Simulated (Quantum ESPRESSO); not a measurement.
**Angle-resolved view of monolayer T-TiS2, strain +1 %**

How far below the vacuum do the levels of monolayer T-TiS2, strain +1 % lie, and where along the normal do they sit?

Program: Quantum ESPRESSO 7.5. Level of theory: DFT, PBEsol, plane waves, ultrasoft GBRV pseudopotentials, scalar-relativistic. Results are calculated unless marked as measured.

### Step 1. Starting point

The cell holds 3 atoms: 2 S and 1 Ti. Its edges and angles: a = 3.446 Å, b = 3.446 Å, c = 17.848 Å, α = 90.0°, β = 90.0°, γ = 120.0°. It derives from TiS2. How the cell was made: sheets cut from a layered crystal; 1 sheet; biaxial strain (%): 1. Regions: L1, 1 atom (1 S); L2, 1 atom (1 Ti); L3, 1 atom (1 S). Vacuum lies along c.

### Step 2. Relaxing the atoms

Levels and vacuum steps follow bond lengths, so the atoms are relaxed first. A dispersion term is on.

Input file relax.in:

```
&control
  calculation = 'relax'
  prefix = 'pes'
  outdir = './tmp'
  pseudo_dir = './pp'
  tprnfor = .true.
  nstep = 45
  forc_conv_thr = 0.00117
/
&system
  ibrav = 0
  nat = 3
  ntyp = 2
  ecutwfc = 40.0
  ecutrho = 200.0
  occupations = 'smearing'
  nbnd = 20
  smearing = 'fd'
  degauss = 0.00147
  vdw_corr = 'dft-d3'
  dftd3_version = 4
/
&electrons
  conv_thr = 1.8e-08
  mixing_beta = 0.3
  electron_maxstep = 120
  mixing_mode = 'local-TF'
/
&ions
/
ATOMIC_SPECIES
S 32.0600 s_pbesol_v1.4.uspp.F.UPF
Ti 47.8670 ti_pbesol_v1.4.uspp.F.UPF
CELL_PARAMETERS angstrom
 3.446120000 0.000000000 0.000000000
 -1.723060000 2.984427465 0.000000000
 0.000000000 0.000000000 17.847500000
ATOMIC_POSITIONS crystal
S 0.333333333 0.666666667 0.579773077
Ti 0.000000000 0.000000000 0.500000000
S 0.666666667 0.333333333 0.420226923
K_POINTS automatic
6 6 1 0 0 0
```

Started as:

```
> OMP_NUM_THREADS=1 mpirun -n 4 pw.x -nk 4 -in relax.in > relax.out
```

What it wrote:

```text
Program PWSCF v.7.5 starts

     This program is part of the open-source Quantum ESPRESSO suite
     for quantum simulation of materials; please cite
         "P. Giannozzi et al., J. Phys.:Condens. Matter 21 395502 (2009);
         "P. Giannozzi et al., J. Phys.:Condens. Matter 29 465901 (2017);
         "P. Giannozzi et al., J. Chem. Phys. 152 154105 (2020);
          URL
     in publications or presentations arising from this work. More details at

     Parallel version (MPI & OpenMP), running on       4 processor cores
     Number of MPI processes:                 4
     Threads/MPI process:                     1

     MPI processes distributed on     1 nodes
     113713 MiB available memory on the printing compute node when the environment starts

     Current dimensions of program PWSCF are:
     Max number of different atomic species (ntypx) = 10
     Max number of k-points (npk) =  40000
     Max angular momentum in pseudopotentials (lmaxx) =  4
     Message from routine setup:
     using ibrav=0 with symmetry is DISCOURAGED, use correct ibrav instead

     K-points division:     npool     =       4
     Subspace diagonalization in iterative solution of the eigenvalue problem:
     a serial algorithm will be used

     G-vector sticks info
     --------------------
     sticks:   dense  smooth     PW     G-vecs:    dense   smooth      PW
     Sum         583     463    151                59293    42261    7053

     Using Slab Decomposition

     bravais-lattice index     =            0
     lattice parameter (alat)  =       6.5122  a.u.
     unit-cell volume          =    1238.6979 (a.u.)^3
     number of atoms/cell      =            3
     number of atomic types    =            2
     number of electrons       =        24.00
     number of Kohn-Sham states=           20
     kinetic-energy cutoff     =      40.0000  Ry
     charge density cutoff     =     200.0000  Ry
     scf convergence threshold =      1.8E-08
     mixing beta               =       0.3000
     number of iterations used =            8  local-TF  mixing
     energy convergence thresh.=      1.0E-04
     force convergence thresh. =      1.2E-03
     Exchange-correlation= SLA  PW   PSX  PSC
                           (   1   4  10   8   0   0   0)
     nstep                     =           45

     celldm(1)=   6.512223  celldm(2)=   0.000000  celldm(3)=   0.000000
     celldm(4)=   0.000000  celldm(5)=   0.000000  celldm(6)=   0.000000

     crystal axes: (cart. coord. in units of alat)
               a(1) = (   1.000000   0.000000   0.000000 )
               a(2) = (  -0.500000   0.866025   0.000000 )
               a(3) = (   0.000000   0.000000   5.179013 )

     reciprocal axes: (cart. coord. in units 2 pi/alat)
               b(1) = (  1.000000  0.577350 -0.000000 )
               b(2) = (  0.000000  1.154701  0.000000 )
               b(3) = (  0.000000 -0.000000  0.193087 )

     PseudoPot. # 1 for S  read from file:
     ./pp/s_pbesol_v1.4.uspp.F.UPF
     Pseudo is Ultrasoft + core correction, Zval =  6.0
     Generated by new atomic code, or converted to UPF format
     Using radial grid of  907 points,  6 beta functions with:
                l(1) =   0
                l(2) =   0
                l(3) =   1
                l(4) =   1
                l(5) =   2
                l(6) =   2
     Q(r) pseudized with  8 coefficients,  rinner =    1.300   1.300   1.300
                                                       1.300   1.300

     PseudoPot. # 2 for Ti read from file:
     ./pp/ti_pbesol_v1.4.uspp.F.UPF
     Pseudo is Ultrasoft + core correction, Zval = 12.0
     Generated by new atomic code, or converted to UPF format
     Using radial grid of  851 points,  6 beta functions with:
                l(1) =   0
                l(2) =   0
                l(3) =   1
                l(4) =   1
                l(5) =   2
                l(6) =   2
     Q(r) pseudized with  6 coefficients,  rinner =    1.000   1.000   1.000
                                                       1.000   1.000

     atomic species   valence    mass     pseudopotential
     S                 6.00    32.06000     S ( 1.00)
     Ti               12.00    47.86700     Ti( 1.00)

     12 Sym. Ops., with inversion, found

   Cartesian axes

     site n.     atom                  positions (alat units)
         1        S      tau(   1) = (  -0.0000000   0.5773503   3.0026523  )
         2        Ti     tau(   2) = (   0.0000000   0.0000000   2.5895065  )
         3        S      tau(   3) = (   0.5000000   0.2886751   2.1763607  )

     --------------------------------------------
     DFT-D3 Dispersion Correction (3-body terms):
     --------------------------------------------
       Reference C6 values for interpolation:

         atom   Coordination number   C6
         S          0.000           268.01
         S          0.995           261.99
         S          1.990           251.62
         Ti         0.000          2723.84
         Ti         1.830           604.00
         Ti         3.868           643.18

       Values used:

         atom   Coordination number  R0_AB[au]  C6      C8
         S          3.243            3.128    251.62  12327.25
         Ti         7.642            3.557    643.18  76289.64
         S          3.243            3.128    251.62  12327.25

         Molecular C6 ( Ry / a.u.^6 ) =      3232.09

     number of k points=     7  Fermi-Dirac smearing, width (Ry)=  0.0015
                       cart. coord. in units 2pi/alat
        k(    1) = (   0.0000000   0.0000000   0.0000000), wk =   0.0555556
        k(    2) = (   0.0000000   0.1924501   0.0000000), wk =   0.3333333
        k(    3) = (   0.0000000   0.3849002   0.0000000), wk =   0.3333333
        k(    4) = (   0.0000000  -0.5773503   0.0000000), wk =   0.1666667
        k(    5) = (   0.1666667   0.2886751   0.0000000), wk =   0.3333333
        k(    6) = (   0.1666667   0.4811252   0.0000000), wk =   0.6666667
        k(    7) = (   0.3333333   0.5773503   0.0000000), wk =   0.1111111

     Dense  grid:    59293 G-vectors     FFT dimensions: (  30,  30, 160)

     Smooth grid:    42261 G-vectors     FFT dimensions: (  27,  27, 135)

     Estimated max dynamical RAM per process >      91.13 MB

     Estimated total dynamical RAM >     321.11 MB

     Check: negative core charge=   -0.000001

     Initial potential from superposition of free atoms

     starting charge      22.9999, renormalised to      24.0000

     negative rho (up, down):  4.026E-03 0.000E+00
     Starting wfcs are   18 randomized atomic wfcs +    2 random wfcs

[...]
ewald contribution        =     234.44444223 Ry
     DFT-D3 Dispersion         =      -0.04396654 Ry

     convergence has been achieved in  12 iterations

[...]
Forces acting on atoms (cartesian axes, Ry/au):

     atom    1 type  1   force =     0.00000000    0.00000000   -0.00312662
     atom    2 type  2   force =     0.00000000    0.00000000    0.00000000
     atom    3 type  1   force =    -0.00000000    0.00000000    0.00312662

     Total force =     0.004422     Total SCF correction =     0.000051
     Energy error            =      4.9E-04 Ry
     Gradient error          =      3.1E-03 Ry/Bohr

     number of scf cycles    =   4
     number of bfgs steps    =   3

     energy             old  =    -167.4990151247 Ry
     energy             new  =    -167.4995057536 Ry

     CASE: energy            _new < energy            _old

     new trust radius        =       0.0132805212 bohr
     new conv_thr            =       0.0000000005 Ry

ATOMIC_POSITIONS (crystal)
S                0.3333333330        0.6666666670        0.5770776526
Ti               0.0000000000        0.0000000000        0.5000000000
S                0.6666666670        0.3333333330        0.4229223474

     XML data file
     NEW-OLD atomic charge density approx. for the potential

     Check: negative core charge=   -0.000001

[...]
per-process dynamical memory:    52.5 Mb

     Self-consistent Calculation

[...]
total energy              =    -167.49954555 Ry
[...]
iteration #  4     ecut=    40.00 Ry     beta= 0.30
     Davidson diagonalization with overlap
     ethr =  8.35E-09,  avg # of iterations =  2.4

[...]
total cpu time spent up to now is       52.6 secs

     total energy              =    -167.49954599 Ry
     estimated scf accuracy    <       0.00000009 Ry

     iteration #  5     ecut=    40.00 Ry     beta= 0.30
     Davidson diagonalization with overlap
     ethr =  3.63E-10,  avg # of iterations =  3.7

     negative rho (up, down):  4.000E-03 0.000E+00

     total cpu time spent up to now is       53.6 secs

     total energy              =    -167.49954599 Ry
     estimated scf accuracy    <       0.00000008 Ry

     iteration #  6     ecut=    40.00 Ry     beta= 0.30
     Davidson diagonalization with overlap
     ethr =  3.35E-10,  avg # of iterations =  2.0

     negative rho (up, down):  4.000E-03 0.000E+00

     total cpu time spent up to now is       54.5 secs

     total energy              =    -167.49954600 Ry
     estimated scf accuracy    <       0.00000007 Ry

     iteration #  7     ecut=    40.00 Ry     beta= 0.30
     Davidson diagonalization with overlap
     ethr =  2.90E-10,  avg # of iterations =  2.0

     negative rho (up, down):  4.010E-03 0.000E+00

     total cpu time spent up to now is       55.4 secs

     total energy              =    -167.49954597 Ry
     estimated scf accuracy    <       0.00000006 Ry

     iteration #  8     ecut=    40.00 Ry     beta= 0.30
     Davidson diagonalization with overlap
     ethr =  2.42E-10,  avg # of iterations =  2.0

     negative rho (up, down):  4.021E-03 0.000E+00

     total cpu time spent up to now is       56.4 secs

     total energy              =    -167.49954598 Ry
     estimated scf accuracy    <          5.5E-09 Ry

     iteration #  9     ecut=    40.00 Ry     beta= 0.30
     Davidson diagonalization with overlap
     ethr =  2.30E-11,  avg # of iterations =  3.7

     negative rho (up, down):  4.029E-03 0.000E+00

     total cpu time spent up to now is       57.4 secs

     total energy              =    -167.49954597 Ry
     estimated scf accuracy    <       0.00000003 Ry

     iteration # 10     ecut=    40.00 Ry     beta= 0.30
     Davidson diagonalization with overlap
     ethr =  2.30E-11,  avg # of iterations =  2.0

     negative rho (up, down):  4.029E-03 0.000E+00

     total cpu time spent up to now is       58.3 secs

     total energy              =    -167.49954597 Ry
     estimated scf accuracy    <          8.0E-09 Ry

     iteration # 11     ecut=    40.00 Ry     beta= 0.30
     Davidson diagonalization with overlap
     ethr =  2.30E-11,  avg # of iterations =  2.1

     negative rho (up, down):  4.032E-03 0.000E+00

     total cpu time spent up to now is       58.9 secs

     End of self-consistent calculation

          k = 0.0000 0.0000 0.0000 (  5383 PWs)   bands (ev):

[...]
2.1250   3.3224   3.7494   4.2322

          k = 0.0000 0.1925 0.0000 (  5323 PWs)   bands (ev):

[...]
1.9125   3.8188   4.2137   4.8013

          k = 0.0000 0.3849 0.0000 (  5288 PWs)   bands (ev):

[...]
1.9406   4.7057   5.2616   5.7491

          k = 0.0000-0.5774 0.0000 (  5262 PWs)   bands (ev):

   -59.0848 -35.4999 -35.4205 -35.4062 -13.6426 -13.4566  -6.8278  -5.6084
    -4.3914  -4.3660  -3.4377  -3.1016  -1.4809  -0.2364   0.0995   2.0727
     2.4178   4.6290   4.9260   6.3309

          k = 0.1667 0.2887 0.0000 (  5305 PWs)   bands (ev):

   -59.0889 -35.4488 -35.4297 -35.4016 -14.2897 -13.5760  -5.6393  -5.3393
    -4.8073  -4.2054  -3.6401  -2.5435  -0.8530  -0.3104   0.1400   1.2815
     1.7369   4.7310   5.0059   5.6825

          k = 0.1667 0.4811 0.0000 (  5274 PWs)   bands (ev):

   -59.0848 -35.4841 -35.4228 -35.4199 -13.6554 -13.4582  -6.3329  -5.6844
    -4.5778  -4.3403  -4.0248  -3.3461  -0.8592  -0.1646   0.0053   1.4287
     2.2179   5.4148   6.0699   6.4430

          k = 0.3333 0.5774 0.0000 (  5250 PWs)   bands (ev):

   -59.0834 -35.4624 -35.4624 -35.4177 -13.4192 -13.4192  -5.7989  -5.7989
    -5.6544  -4.1600  -3.9233  -3.9233  -0.6695  -0.0259  -0.0259   1.6296
     1.6296   6.1113   6.7329   6.7329

     the Fermi energy is    -1.5644 ev

!    total energy              =    -167.49954597 Ry
     estimated scf accuracy    <          2.8E-10 Ry
     smearing contrib. (-TS)   =      -0.00003709 Ry
     internal energy E=F+TS    =    -167.49950888 Ry

     The total energy is F=E-TS. E is the sum of the following terms:
     one-electron contribution =    -735.51314047 Ry
     hartree contribution      =     367.45535517 Ry
     xc contribution           =     -34.52956772 Ry
     ewald contribution        =     235.13185472 Ry
     DFT-D3 Dispersion         =      -0.04401058 Ry

     convergence has been achieved in  11 iterations

     negative rho (up, down):  4.032E-03 0.000E+00

     Forces acting on atoms (cartesian axes, Ry/au):

     atom    1 type  1   force =     0.00000000    0.00000000    0.00011384
     atom    2 type  2   force =     0.00000000    0.00000000    0.00000000
     atom    3 type  1   force =     0.00000000    0.00000000   -0.00011384

     Total force =     0.000161     Total SCF correction =     0.000038
     SCF correction compared to forces is large: reduce conv_thr to get better values
     Energy error            =      4.0E-05 Ry
     Gradient error          =      1.1E-04 Ry/Bohr

     bfgs converged in   5 scf cycles and   4 bfgs steps
     (criteria: energy <  1.0E-04 Ry, force <  1.2E-03 Ry/Bohr)

     End of BFGS Geometry Optimization

     Final energy             =    -167.4995459728 Ry

     File ./tmp/pes.bfgs deleted, as requested
Begin final coordinates

ATOMIC_POSITIONS (crystal)
S                0.3333333330        0.6666666670        0.5770776526
Ti               0.0000000000        0.0000000000        0.5000000000
S                0.6666666670        0.3333333330        0.4229223474
End final coordinates

     XML data file, charge density, pseudopotentials, collected wavefunctions

     Called by init_run:

     Called by electrons:

     Called by c_bands:

     Called by *egterg:

     Called by h_psi:
                                        0.00s GPU  (     470 calls)

     General routines

     Parallel routines

=------------------------------------------------------------------------------=
   JOB DONE.
=------------------------------------------------------------------------------=
```

It took 60 s on 4 MPI ranks of Arm Neoverse V1, shared host; 4 min of CPU time.

Step by step:

```tsv
step	energy less that of the first step (eV)	largest force (eV/Å)
1	0.0000	0.5322
2	-0.0104	0.4179
3	-0.0189	0.2871
4	-0.0256	0.0804
5	-0.0261	0.0029
```

The atoms that moved most (Å):

```tsv
atom	dx	dy	dz	length
S1	0.000	0.000	-0.048	0.048
S3	0.000	0.000	0.048	0.048
```

The relaxed structure:

```
CELL_PARAMETERS angstrom
3.44612 0.00000 0.00000
-1.72306 2.98443 0.00000
0.00000 0.00000 17.84750
ATOMIC_POSITIONS crystal
S 0.33333 0.66667 0.57708
Ti 0.00000 0.00000 0.50000
S 0.66667 0.33333 0.42292
```

A gap read on the k-mesh alone can miss the band edges.

This step gave:

* free energy: -2278.9474 eV
* Fermi energy: -1.564 eV
* gap on the k-mesh: 0.1587 eV

The relaxation ends 8.7 meV an atom lower, with a largest force of 0.0029 eV/Å.

(Part 1 of 3 ends here.)

[Logs are printed without paths, hosts, clocks, repeated set-up lines and the standing remarks that a program may print on its own settings, such as how far it seeks lower states.]

[Hosts, paths, dates, database ids (printed as entryN), source tags and the programs' standing remarks are cut or masked in the printed files.]

[Maps of the electrostatic potential energy from the unnamed code leave out the sawtooth potential of an applied field or a dipole correction, so their vacuum need not be flat; work functions include it.]
